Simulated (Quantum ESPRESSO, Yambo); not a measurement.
# Excitons of TlBr (Pm-3m) on ever denser meshes, part 3 of 4

Aim: the absorption spectrum of TlBr (Pm-3m) with electron-hole interaction, and what each part of the kernel does.

Quantum ESPRESSO 7.5 and Yambo 5.3.0; PBE and many-body steps on it, plane waves. Known limits of the many-body steps: not at the basis limit; no spin-orbit coupling; coarse k mesh; bindings not settled in the k mesh.

So far. Step 8 (Triplet (no exchange term)): The lowest triplet lies at 3.098 eV; without spin-orbit coupling triplets are dark, so no spectrum is read. Step 9 (Empty states on the mesh, 6×6×6 mesh, 33 bands): On this mesh the gap is 1.864 eV.

## Step 11: k mesh (6×6×6)

This step: Bethe-Salpeter equation on PBE with a scissors shift, plane waves, norm-conserving pseudopotentials.

bse6.in

```
optics
bss
bse
em1s
dipoles
rim_cut
RandQpts= 1000000
RandGvec= 1 RL
Chimod= "HARTREE"
BSKmod= "SEX"
BSEmod= "resonant"
BSSmod= "d"
BSENGexx= 20 Ry
BSENGBlk= 4 Ry
% BSEQptR
 1 | 1 |
%
% BSEBands
 17 | 24 |
%
% BEnRange
 0 | 6 | eV
%
% BDmRange
 0.1 | 0.1 | eV
%
BEnSteps= 121
% BLongDir
 1 | 0 | 0 |
%
% BndsRnXs
 10 | 33 |
%
NGsBlkXs= 4 Ry
% LongDrXs
 1 | 1 | 1 |
%
% KfnQP_E
 1.583 | 1.0 | 1.0 |
%
WRbsWF
FFTGvecs= 34 Ry
```

Launch:

```bash
OMP_NUM_THREADS=1 mpirun -n 4 yambo -F bse6.in -J bse6 -C bse6 > bse6.log
```

The log of the run:

```text
 Yambo, version 5.3.0

 [02] CORE Variables Setup
 =========================

  [... cell, symmetries and grids as in the set-up ...]

  [02.05] Energies & Occupations
  ==============================

  [X] === General ===
  [X] Electronic Temperature                        :  0.000000  0.000000 [eV K]
  [X] Bosonic    Temperature                        :  0.000000  0.000000 [eV K]
  [X] Finite Temperature mode                       : no
  [X] El. density                                   :  0.60275E+24 [cm-3]
  [X] Fermi Level                                   :  7.529349 [eV]

  [X] === Gaps and Widths ===
  [X] Conduction Band Min                           :  1.864468 [eV]
  [X] Valence Band Max                              :  0.000000 [eV]
  [X] Filled Bands                                  :  19
  [X] Empty Bands                                   :   20   33
  [X] Direct Gap                                    :  1.864468 [eV]
  [X] Direct Gap localized at k                     :   4
  [X] Indirect Gap                                  :  1.864468 [eV]
  [X] Indirect Gap between kpts                     :   4   4
  [X] Last valence band width                       :  1.916829 [eV]
  [X] 1st conduction band width                     :  5.155642 [eV]

 [03] Transferred momenta grid and indexing
 ==========================================

 [BZ sampling] Q-grid is User defined and/or read from the database

 IBZ Q-points                                      :  20
 BZ  Q-points                                      :  216

 K/Q-points units:
 rlu = crystal or reduced units; cc = cartesian coordinates; iku = interal k-units

 Q [ 1]         [rlu]:  0.000000  0.000000  0.000000
 Q [ 2]         [rlu]:  0.000000  0.000000  0.166667
[...]
X matrix size                                    :   81
  X band range                                     :   10   33
  X e/h energy range                               : -1.000000 -1.000000 [eV]
  X Time ordering                                  : T
  X Hxc Kernel                                     : HARTREE
  X Drude frequency                                :  0.000000  0.000000
  X poles                                          :  100.0000 [o/o]
  RL vectors in the sum                            :  1419
  [r,Vnl] included                                 : yes
  Field direction                                  :  0.577350E-5  0.577350E-5  0.577350E-5
  BZ energy Double Grid                            : no
  BZ energy DbGd points                            : 0
  BZ Q point size factor                           : -1.000000
  X Optical Averaged directions                    : none

 [08] Bethe Salpeter Equation driver
 ===================================

  [08.01] Bethe Salpeter Equation @q1
  ===================================

   [08.01.01] Transition pre-analysis @q1
   ======================================

   [08.01.02] Transition Groups build-up @q1
   =========================================

   [BSK] Transition groups (total):   40
   [BSK] Size (resonant):   3240
   [BSK]         (total):   3240
   [BSK] N. of matrices :  1

   [08.01.03] Loading Dipoles @q1
   ==============================

   [08.01.04] Independent Particles properties @q1
   ===============================================

   ==========================================================

   [BSE] Exchange components :   691
   [BSE] Correlation components :   81  301

    [08.01.05.01] Screened interaction header I/O
    =============================================

    [08.01.05.02] Main kernel loop
    ==============================

    [08.01.05.03] Wave-Function Phases
    ==================================

    [BSE] WF phases found       :  44.30990 [o/o]

   [08.01.06] BSE solver(s) @q1
   ============================

   [08.01.07] Diago Solver @q1
   ===========================

 [11] Game Over & Game summary
```

Numbers from this step:

```
transitions in the window                                      : 3240
direct gap of the transition levels                            : 3.447 eV
lowest state                                                   : 3.189 eV
first strong exciton (over a fiftieth of the strongest listed) : 3.189 eV
binding of the lowest state below the direct gap               : 0.2582 eV
Coulomb term of one mesh cell                                  : 0.3007 eV
```

The binding is 0.86 times the screened Coulomb term of one mesh cell (0.30 eV), so it is not shown settled.

The lowest state lies at 3.189 eV, 0.258 eV under the direct gap.

The window of bands is narrower than in the first exciton run, so this row is not like for like with it.

The program warns that the window of bands cuts a degenerate level, which breaks the symmetry of states and spectrum.

## Step 12: Triplet (no exchange term)

bse7.in, as its differences from bse6.in of step 11:

```diff
@@ -12,3 +12,3 @@
 BSSmod= "d"
-BSENGexx= 20 Ry
+BSENGexx= 1 RL
 BSENGBlk= 4 Ry
```

Launch:

```bash
OMP_NUM_THREADS=1 mpirun -n 4 yambo -F bse7.in -J bse7,bse6_W -C bse7 > bse7.log
```

The log of the run:

```text
 Yambo, version 5.3.0

 [02] CORE Variables Setup
 =========================

  [... cell, symmetries and grids as in the set-up ...]

  [02.05] Energies & Occupations
  ==============================

  [X] === General ===
  [X] Electronic Temperature                        :  0.000000  0.000000 [eV K]
  [X] Bosonic    Temperature                        :  0.000000  0.000000 [eV K]
  [X] Finite Temperature mode                       : no
  [X] El. density                                   :  0.60275E+24 [cm-3]
[...]
21.79606

 [06] Dipoles
 ============

  [06.01] Setup: observables and procedures
  =========================================

  [WARNING] [r,Vnl^pseudo] included in position and velocity dipoles.

  [WARNING] In case H contains other non local terms, these are neglected

 [07] Static Dielectric Matrix
 =============================

    [08.01.05.02] Main kernel loop
    ==============================

    [08.01.05.03] Wave-Function Phases
    ==================================

    [BSE] WF phases found       :  44.30990 [o/o]

   [08.01.06] BSE solver(s) @q1
   ============================

   [08.01.07] Diago Solver @q1
   ===========================

 [11] Game Over & Game summary
```

The lowest triplet lies at 3.181 eV; without spin-orbit coupling triplets are dark, so no spectrum is read.

The program warns that the window of bands cuts a degenerate level, which breaks the symmetry of states and spectrum.

## Step 13: Empty states on the mesh, 8×8×8 mesh, 33 bands

This step: Quantum ESPRESSO 7.5; DFT, PBE, plane waves, norm-conserving pseudopotentials.

pw.in

```
&control
  calculation = 'nscf'
  prefix = 'x'
  outdir = 'o'
  pseudo_dir = 'pseudo'
/
&system
  ibrav = 0
  nat = 2
  ntyp = 2
  ecutwfc = 76.0
  nbnd = 33
  force_symmorphic = .true.
/
&electrons
  conv_thr = 1e-9
  electron_maxstep = 80
  diago_full_acc = .true.
  diago_thr_init = 5e-6
/
ATOMIC_SPECIES
  Tl 204.38 Tl.upf
  Br 79.904 Br.upf
CELL_PARAMETERS angstrom
  3.9800000000 0.0000000000 0.0000000000
  0.0000000000 3.9800000000 0.0000000000
  0.0000000000 0.0000000000 3.9800000000
ATOMIC_POSITIONS crystal
  Tl 0.0000000000 0.0000000000 0.0000000000
  Br 0.5000000000 0.5000000000 0.5000000000
K_POINTS automatic
  8 8 8 0 0 0
```

Launch:

```bash
OMP_NUM_THREADS=1 mpirun -n 4 pw.x -nk 4 -in pw.in > pw.out
```

The log of the run:

```text
[banner, memory and clock lines left out]
Program PWSCF v.7.5 starts

     Atomic positions and unit cell read from directory:
     o/x.save/

     Message from routine setup:
     using ibrav=0 with symmetry is DISCOURAGED, use correct ibrav instead

     G-vector sticks info

     bravais-lattice index     =            0
     lattice parameter (alat)  =       7.5211  a.u.
     unit-cell volume          =     425.4473 (a.u.)^3
     number of atoms/cell      =            2
     number of atomic types    =            2
     number of electrons       =        38.00
[...]
6.2297   6.2297   6.2297  14.5495  14.5495  14.7602  14.7602  14.7602
[...]
23.4703

          k = 0.0000 0.0000 0.1250 (  4793 PWs)   bands (ev):

[...]
25.3159

          k = 0.0000 0.0000 0.2500 (  4757 PWs)   bands (ev):

[...]
6.4649   6.4649   6.6113  11.6135  14.0211  14.0211  14.9263  17.1029
    19.6124  20.7702  20.7702  20.9748  21.0505  24.3172  25.0817  25.0817
    26.1169

          k = 0.0000 0.0000 0.3750 (  4785 PWs)   bands (ev):

     [... further k-points ...]

     highest occupied, lowest unoccupied level (ev):     7.5294    9.3938

     XML data file, pseudopotentials, collected wavefunctions
```

It took 6.6 s on 4 MPI ranks; peak memory 0.26 GiB.

Numbers from this step:

* gap: 1.864 eV
* k of the valence top: 0, 0, -0.5
* k of the conduction bottom: 0, 0, -0.5
* least direct gap: 1.864 eV
* k points computed: 35
* lowest point of the top converged band, above the valence top: 15.94 eV

On this mesh the gap is 1.864 eV.

## Step 14: Conversion and set-up

This step: Yambo 5.3.0; conversion and set-up on PBE, plane waves, norm-conserving pseudopotentials.

Launch:

```bash
(cd o/x.save; p2y > p2y.log; mv SAVE ../..); yambo > setup.log
```

The log of the run:

```text
 Yambo, version 5.3.0

 [02] CORE Variables Setup
 =========================

  [02.01] Unit cells
  ==================

  Cell kind             :  CUB
  Atoms in the cell     :  Tl  Br
  number of Tl atoms    :  1
  number of Br atoms    :  1

  List of atomic masses
  Mass of Tl    :  204.3800
  Mass of Br    :  79.90400

  List of atomic coordinates    : [cc]
  Tl1       :  0.000000  0.000000  0.000000  order 1
  Br1       :  3.760555  3.760555  3.760555  order 2

  Alat factors          :  7.521110  7.521110  7.521110 [a.u.]
  Direct lattice volume :  425.4473 [a.u.]
[...]
K/Q-points units:
 rlu = crystal or reduced units; cc = cartesian coordinates; iku = interal k-units

 Q [ 1]         [rlu]:  0.000000  0.000000  0.000000
 Q [ 2]         [rlu]:  0.000000  0.000000  0.125000
 Q [ 3]         [rlu]:  0.000000  0.000000  0.250000
[...]
Q [ 8]         [rlu]:  0.000000  0.125000  0.375000
 Q [ 9]         [rlu]:  0.000000  0.125000 -0.500000
 Q [10]         [rlu]:  0.000000  0.250000  0.250000
     [... 23 further rows ...]
 Q [34]         [rlu]:  0.375000 -0.500000 -0.500000
 Q [35]         [rlu]: -0.500000 -0.500000 -0.500000

  [03.01] X indexes
  =================

   [03.01.01] Sigma indexes
   ========================

 [06] Game Over & Game summary
```

## Step 15: k mesh (8×8×8)

This step: Bethe-Salpeter equation on PBE with a scissors shift, plane waves, norm-conserving pseudopotentials.

bse9.in, as its differences from bse7.in of step 12:

```diff
@@ -12,3 +12,3 @@
 BSSmod= "d"
-BSENGexx= 1 RL
+BSENGexx= 20 Ry
 BSENGBlk= 4 Ry
@@ -18,3 +18,3 @@
 % BSEBands
- 17 | 24 |
+ 17 | 21 |
 %
```

Launch:

```bash
OMP_NUM_THREADS=1 mpirun -n 4 yambo -F bse9.in -J bse9 -C bse9 > bse9.log
```

The log of the run:

```text
 Yambo, version 5.3.0

 [02] CORE Variables Setup
 =========================

  [... cell, symmetries and grids as in the set-up ...]

  [02.05] Energies & Occupations
  ==============================

  [X] === General ===
  [X] Electronic Temperature                        :  0.000000  0.000000 [eV K]
  [X] Bosonic    Temperature                        :  0.000000  0.000000 [eV K]
  [X] Finite Temperature mode                       : no
  [X] El. density                                   :  0.60275E+24 [cm-3]
[...]
[08.01.04] Independent Particles properties @q1
   ===============================================

   ==========================================================

   [BSE] Exchange components :   691
   [BSE] Correlation components :   81  301

    [08.01.05.01] Screened interaction header I/O
    =============================================

    [08.01.05.02] Main kernel loop
    ==============================

    [08.01.05.03] Wave-Function Phases
    ==================================

    [BSE] WF phases found       :  60.70238 [o/o]

   [08.01.06] BSE solver(s) @q1
   ============================

   [08.01.07] Diago Solver @q1
   ===========================

 [11] Game Over & Game summary
```

This step gave:

```yaml
transitions_in_the_window: 3072
direct_gap_of_the_transition_levels: 3.447 eV
lowest_state: 3.247 eV
first_strong_exciton_over_a_fiftieth_of_the_strongest_listed: 3.247 eV
binding_of_the_lowest_state_below_the_direct_gap: 0.2009 eV
coulomb_term_of_one_mesh_cell: 0.2300 eV
```

The binding is 0.87 times the screened Coulomb term of one mesh cell (0.23 eV), so it is not shown settled.

The lowest state lies at 3.247 eV, 0.201 eV under the direct gap.

The ε₂ has structure finer than the step of the table below, so its rows give means over 0.25 eV, whole bins alone (the curve runs from 0 to 6 eV). Peaks (eV: height): BSE 4.050: 7.75, 4.500: 11.9, 4.850: 8.31, 5.350: 15.7; no electron-hole interaction 4.750: 5.52.

Field along x; broadening 0.1 eV; transition window only. Limits: finite bands, cutoff and mesh; no spin-orbit coupling; exciton not shown settled in the k mesh. Table of ε₂ by photon energy; means over each step:

```tsv
photon energy (eV)	BSE	no electron-hole interaction
0.25	0.0362	0.0264
0.50	0.0404	0.0290
0.75	0.0455	0.0320
1.00	0.0516	0.0356
1.25	0.0592	0.0399
1.50	0.0688	0.0450
1.75	0.0812	0.0514
2.00	0.0979	0.0595
2.25	0.122	0.0701
2.50	0.160	0.0851
2.75	0.234	0.109
3.00	0.512	0.158
3.25	1.46	0.393
3.50	0.819	0.809
3.75	1.45	0.399
4.00	5.65	0.683
4.25	5.13	2.18
4.50	9.66	2.07
4.75	7.10	4.62
5.00	6.76	4.34
5.25	10.7	4.33
5.50	14.5	4.31
5.75	10.8	8.86
```

The window of bands is narrower than in the first exciton run, so this row is not like for like with it.

The program warns that the window of bands cuts a degenerate level, which breaks the symmetry of states and spectrum.

## Step 16: Triplet (no exchange term)

bse10.in, as its differences from bse9.in of step 15:

```diff
@@ -12,3 +12,3 @@
 BSSmod= "d"
-BSENGexx= 20 Ry
+BSENGexx= 1 RL
 BSENGBlk= 4 Ry
```

Launch:

```bash
OMP_NUM_THREADS=1 mpirun -n 4 yambo -F bse10.in -J bse10,bse9_W -C bse10 > bse10.log
```

The log of the run:

```text
 Yambo, version 5.3.0

 [02] CORE Variables Setup
 =========================

  [... cell, symmetries and grids as in the set-up ...]

  [02.05] Energies & Occupations
  ==============================

  [X] === General ===
  [X] Electronic Temperature                        :  0.000000  0.000000 [eV K]
  [X] Bosonic    Temperature                        :  0.000000  0.000000 [eV K]
  [X] Finite Temperature mode                       : no
  [X] El. density                                   :  0.60275E+24 [cm-3]
[...]
21.79611

 [06] Dipoles
 ============

  [06.01] Setup: observables and procedures
  =========================================

  [WARNING] [r,Vnl^pseudo] included in position and velocity dipoles.

  [WARNING] In case H contains other non local terms, these are neglected

 [07] Static Dielectric Matrix
 =============================

    [08.01.05.02] Main kernel loop
    ==============================

    [08.01.05.03] Wave-Function Phases
    ==================================

    [BSE] WF phases found       :  60.70238 [o/o]

   [08.01.06] BSE solver(s) @q1
   ============================

   [08.01.07] Diago Solver @q1
   ===========================

 [11] Game Over & Game summary
```

The lowest triplet lies at 3.242 eV; without spin-orbit coupling triplets are dark, so no spectrum is read.

The program warns that the window of bands cuts a degenerate level, which breaks the symmetry of states and spectrum.

## Step 17: Empty states on the mesh, 10×10×10 mesh, 33 bands

This step: Quantum ESPRESSO 7.5; DFT, PBE, plane waves, norm-conserving pseudopotentials.

Changes to pw.in since step 13:

```diff
@@ -31,2 +31,2 @@
 K_POINTS automatic
-  8 8 8 0 0 0
+  10 10 10 0 0 0
```

Launch:

```bash
OMP_NUM_THREADS=1 mpirun -n 4 pw.x -nk 4 -in pw.in > pw.out
```

The log of the run:

```text
[banner, memory and clock lines left out]
Program PWSCF v.7.5 starts

     Atomic positions and unit cell read from directory:
     o/x.save/

     Message from routine setup:
     using ibrav=0 with symmetry is DISCOURAGED, use correct ibrav instead

     G-vector sticks info

     bravais-lattice index     =            0
     lattice parameter (alat)  =       7.5211  a.u.
     unit-cell volume          =     425.4473 (a.u.)^3
     number of atoms/cell      =            2
     number of atomic types    =            2
     number of electrons       =        38.00
[...]
6.2297   6.2297   6.2297  14.5495  14.5495  14.7602  14.7602  14.7602
[...]
23.4703

          k = 0.0000 0.0000 0.1000 (  4785 PWs)   bands (ev):

[...]
24.8694

          k = 0.0000 0.0000 0.2000 (  4765 PWs)   bands (ev):

[...]
6.3895   6.3895   6.4639  12.2852  14.2475  14.2475  14.7950  16.4389
    20.1998  20.4457  20.6862  20.6862  21.0350  24.1403  24.7362  24.7362
    26.2602

          k = 0.0000 0.0000 0.3000 (  4769 PWs)   bands (ev):

     [... further k-points ...]

     highest occupied, lowest unoccupied level (ev):     7.5294    9.3938

     XML data file, pseudopotentials, collected wavefunctions
```

Run time: 10 s. Hardware: 4 MPI ranks; peak memory 0.26 GiB.

This step gave:

* gap: 1.864 eV
* k of the valence top: 0, 0, -0.5
* k of the conduction bottom: 0, 0, -0.5
* least direct gap: 1.864 eV
* k points computed: 56
* lowest point of the top converged band, above the valence top: 15.94 eV

On this mesh the gap is 1.864 eV.

## Step 18: Conversion and set-up

This step: Yambo 5.3.0; conversion and set-up on PBE, plane waves, norm-conserving pseudopotentials.

Launch:

```bash
(cd o/x.save; p2y > p2y.log; mv SAVE ../..); yambo > setup.log
```

The log of the run:

```text
 Yambo, version 5.3.0

 [02] CORE Variables Setup
 =========================

  [02.01] Unit cells
  ==================

  Cell kind             :  CUB
  Atoms in the cell     :  Tl  Br
  number of Tl atoms    :  1
  number of Br atoms    :  1

  List of atomic masses
  Mass of Tl    :  204.3800
  Mass of Br    :  79.90400

  List of atomic coordinates    : [cc]
  Tl1       :  0.000000  0.000000  0.000000  order 1
  Br1       :  3.760555  3.760555  3.760555  order 2

  Alat factors          :  7.521110  7.521110  7.521110 [a.u.]
  Direct lattice volume :  425.4473 [a.u.]
[...]
Q [ 1]         [rlu]:  0.000000  0.000000  0.000000
 Q [ 2]         [rlu]:  0.000000  0.000000  0.100000
 Q [ 3]         [rlu]:  0.000000  0.000000  0.200000
[...]
Q [ 8]         [rlu]:  0.000000  0.100000  0.200000
 Q [ 9]         [rlu]:  0.000000  0.100000  0.300000
 Q [10]         [rlu]:  0.000000  0.100000  0.400000
     [... 38 further rows ...]
 Q [49]         [rlu]:  0.300000  0.300000 -0.500000
 Q [50]         [rlu]:  0.300000  0.400000  0.400000

 Remaining 6 points informations can be written running with -fatlog

  [03.01] X indexes
  =================

   [03.01.01] Sigma indexes
   ========================

 [06] Game Over & Game summary
```

[end of part 3 of 4]

[Paths, hosts, dates, memory and timing lines, banners, echoed tables and standing remarks are left out of the program output.]

[Logs are printed without paths, hosts, clocks, repeated set-up lines and the standing remarks that a program may print on its own settings, such as how far it seeks lower states.]

[Runs of the session that timed out or met a known fault of the program may be left out.]

[Hosts, paths, dates, database ids (printed as entryN), source tags and the programs' standing remarks are cut or masked in the printed files.]
